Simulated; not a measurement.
# Collinear magnetic orders of EuAs, part 2 of 2

Aim: find out whether EuAs carries moments, and which collinear order costs least.

Plane-wave spin-polarised DFT; first run at PBEsol with U = 6 eV on Eu f; each input names its own settings.

So far, largest site moment (μB): step 2 (run 1 (ferro ++)) 6.85; step 3 (order 2, typed as antiferro +−) 6.87; step 4 (run 3 (antiferro q=(0,1/2,0) +−−+)) 6.88.

## 5. Start 4: antiferro q=(0,1/2,0) +−+−

Level of this step: PBEsol with U = 6 eV on Eu f; plane-wave spin-polarised DFT, collinear, default PAW files, self-consistent single point.

A self-consistent run from these starting moments shows which magnetic state they lead to.

The cell is doubled to 8 atoms to hold this order.

The input, input.yaml:

```yaml
crystal:
  lattice:
    - [4.6189257799, 0.0, 0.0]
    - [-4.6189257798, 8.0002141272, 0.0]
    - [0.0, 0.0, 6.209006]
  atoms:
    - { symbol: Eu, position: [0.0, 0.0, 0.5], spin: 7.0 }
    - { symbol: Eu, position: [0.0, 0.5, 0.5], spin: -7.0 }
    - { symbol: Eu, position: [0.33333333, 0.333333335, 0.0], spin: 7.0 }
    - { symbol: Eu, position: [0.33333333, 0.833333335, 0.0], spin: -7.0 }
    - { symbol: As, position: [0.66666667, 0.166666665, 0.7537] }
    - { symbol: As, position: [0.66666667, 0.666666665, 0.7537] }
    - { symbol: As, position: [0.66666667, 0.166666665, 0.2463] }
    - { symbol: As, position: [0.66666667, 0.666666665, 0.2463] }
magnetization:
  spin_polarized: true
kpoints:
  mp_grid: { grid: [12, 6, 8] }
hamiltonian:
  xc: pbesol
  hubbard: { sites: [{ species: Eu, l: f, u_eff: 6.0 }] }
scf:
  occupations: { method: fermi_dirac, width: 0.1 }
  lower_state_search: "off"
checkpoint:
  write: ground.run
  compress: false
  write_wavefunctions: false
  write_every: 100000
```

Run with:

```console
$ dft run input.yaml --threads 2 --pin off --max-ram 5120MiB --backend cpu --events-out ev --progress --plain --runs-dir out
```

Numbers of over 12 decimals in the logs are rounded to 6 here.

The program printed:

```text
[...]
Crystal: 8 atoms, lattice volume = 229.438 Å³
Basis set: ecut = 420 eV, 4509 PW (Γ)
Bands: 94, of which v1, the nominal top of the filled ones, is band 64 counted from 1 (63 counted from 0)
Symmetry: 4 space group operations
[...]
k-points: 125 of 576 (time reversal used)
[...]
Starting moments: Σ|m| = 28 μB on 4 of 8 sites
[...]
Per-site moments (μB) at R_I (Å): [(6.859138, 1.277607), (-6.859138, 1.277607), (6.850373, 1.268072), (-6.850373, 1.268072), (-0.028266, 1.261654), (0.028266, 1.261654), (-0.028266, 1.261654), (0.028266, 1.261654)]
Free energy (F): -53917.286893 eV
[...]
Internal energy: -53917.194488 eV  (E = F + TS)
E sigma→0 (E₀):  -53917.240691 eV
Entropy (-TS):   -0.092405 eV (-11.551 meV/atom)
Fermi energy:    9.370655 eV
[...]
Occupation matrices written to <dir>
[key lines of the parts left out:]
SCF converged after 16 iterations
Magnetization: 0.0000 μB (64.0000 up, 64.0000 down)
```

Elapsed: 5.4 min, on 2 threads of Arm Neoverse V1, shared host; peak memory 3.6 GiB; 10 min of CPU time.

The run ends antiferromagnetic, with moments up to 6.86 μB, 2.74 meV an atom above the first run in free energy.

## 6. Order 5, typed as antiferro q=(0,1/2,1/2) +−+−

The cell is doubled to 8 atoms to hold this order.

This run holds the same structure in another cell (c 6.209 → 7.739 Å, α 90.0 → 53.4°, β 90.0 → 107.4°).

input.yaml, the sections that differ from step 5:

```yaml
crystal:
  lattice:
    - [4.6189257799, 0.0, 0.0]
    - [-4.6189257798, 8.0002141272, 0.0]
    - [-2.3094628899, 4.0001070636, 6.209006]
  atoms:
    - { symbol: Eu, position: [0.0, 0.75, 0.5], spin: 7.0 }
    - { symbol: Eu, position: [0.0, 0.25, 0.5], spin: -7.0 }
    - { symbol: Eu, position: [0.33333333, 0.333333335, 0.0], spin: 7.0 }
    - { symbol: Eu, position: [0.33333333, 0.833333335, 0.0], spin: -7.0 }
    - { symbol: As, position: [0.66666667, 0.789816665, 0.7537] }
    - { symbol: As, position: [0.66666667, 0.289816665, 0.7537] }
    - { symbol: As, position: [0.66666667, 0.043516665, 0.2463] }
    - { symbol: As, position: [0.66666667, 0.543516665, 0.2463] }
kpoints:
  mp_grid: { grid: [11, 11, 11] }
# magnetization, hamiltonian, scf, checkpoint: as in step 5
```

The program printed:

```text
Eu: projections on atomic orbitals take those of the free atom [Kr 4d10] 4f7 5s2 5p6 5d0 6s2, of charge +0.00 (hamiltonian.pseudopotentials.projection_atoms); the dataset's partial waves leave at most 1.0e-3 of an orbital's norm unspanned inside its sphere
As: projections on atomic orbitals take those of the free atom [Ar] 3d10 4s2 4p3, of charge +0.00 (hamiltonian.pseudopotentials.projection_atoms); the dataset's partial waves leave at most 1.7e-6 of an orbital's norm unspanned inside its sphere
Engine: dft, aarch64-unknown-linux-gnu
Pseudopotentials: kind: paw
[...]
with nothing else changed it takes a maximum of at least 7.63 GiB, with nothing to spare, and 8.40 GiB leaves up to a tenth: --max-ram 8.40GiB where that set the maximum, else more of the term that did, and with no share typed, where 8.40 GiB is over 0.88 of the host's memory or its container's limit, a share of 0.88 or more that holds the maximum too (--max-ram-frac F), where one does; The budget is ten elevenths of [...]
```

Wall time 23 s (2 threads); peak memory 2.9 GiB.

The input was rejected at the start.

The program's message: “Error: memory limit exceeded: the `cold-start seed` phase needs 7.63 GiB against the run's memory maximum of 5.00 GiB; largest carriers: wavefunctions 4.60 GiB, hubbard atomic tables 2.54 GiB, unmodel …”

The program's reason: memory limit exceeded: the `cold-start seed` phase needs 7.63 GiB against the run's memory maximum of 5.00 GiB.

## 7. Ranking

Lowest of the starts tried; no proof of the ground state. Ranking, by row:

```
               typed order        final state  order kept  energy over the lowest (meV an atom)  energy (meV a magnetic atom)  largest moment (μB)  net moment (μB a cell)  atoms
antiferro q=(0,1/2,0) +--+  antiferromagnetic         yes                                     0                             0                6.877                       0      8
                  ferro ++      ferromagnetic         yes                                 3.217                         6.435                6.848                   13.85      4
              antiferro +-  antiferromagnetic         yes                                 4.109                         8.217                6.868                   0.013      4
antiferro q=(0,1/2,0) +-+-  antiferromagnetic         yes                                 5.958                         11.92                6.859                       0      8
```

## 8. Summary of results

| Property | Result |
| --- | --- |
| lowest state found | antiferromagnetic (typed antiferro q=(0,1/2,0) +−−+) |
| largest site moment in that state | 6.88 μB |
| net moment a cell in that state | 0 μB |
| next state | ferromagnetic, 6.43 meV a magnetic atom higher |

Of the runs that finished, the antiferromagnetic state from the start «antiferro q=(0,1/2,0) +−−+» lies lowest, with moments up to 6.88 μB, 6.4 meV a magnetic atom below the next, a ferromagnetic state. The moments on Eu change by no more than 1 % between the orders, so they keep their size. Not in the ranking, since the run did not finish: «antiferro q=(0,1/2,1/2) +−+−».

**Limits.** Only free energies at a smearing of 0.1 eV are compared; with states at the Fermi level the differences shift at zero width. Only 4 distinct collinear end states were compared; further patterns, canted and longer-period orders are not in the ranking. The cell is a computed entry of a database, at its computed volume; whether it is the phase that this substance takes at low temperature was not checked, so the results belong to this structure alone. The program's own search for lower states was off in the run that this rests on. The 4f shell is half filled, so it carries no orbital moment to first order.

[Logs and program files are shortened in this print: banners, set-up blocks, solver, clock and traceback lines can be left out without a mark of their own.]

[Logs are printed without paths, hosts, clocks, repeated set-up lines and the standing remarks that a program may print on its own settings, such as how far it seeks lower states.]

[Hosts, paths, dates, database ids (printed as entryN), source tags and the programs' standing remarks are cut or masked in the printed files.]

[Where a cell is said to come from a database of computed structures, the database is the Materials Project.]
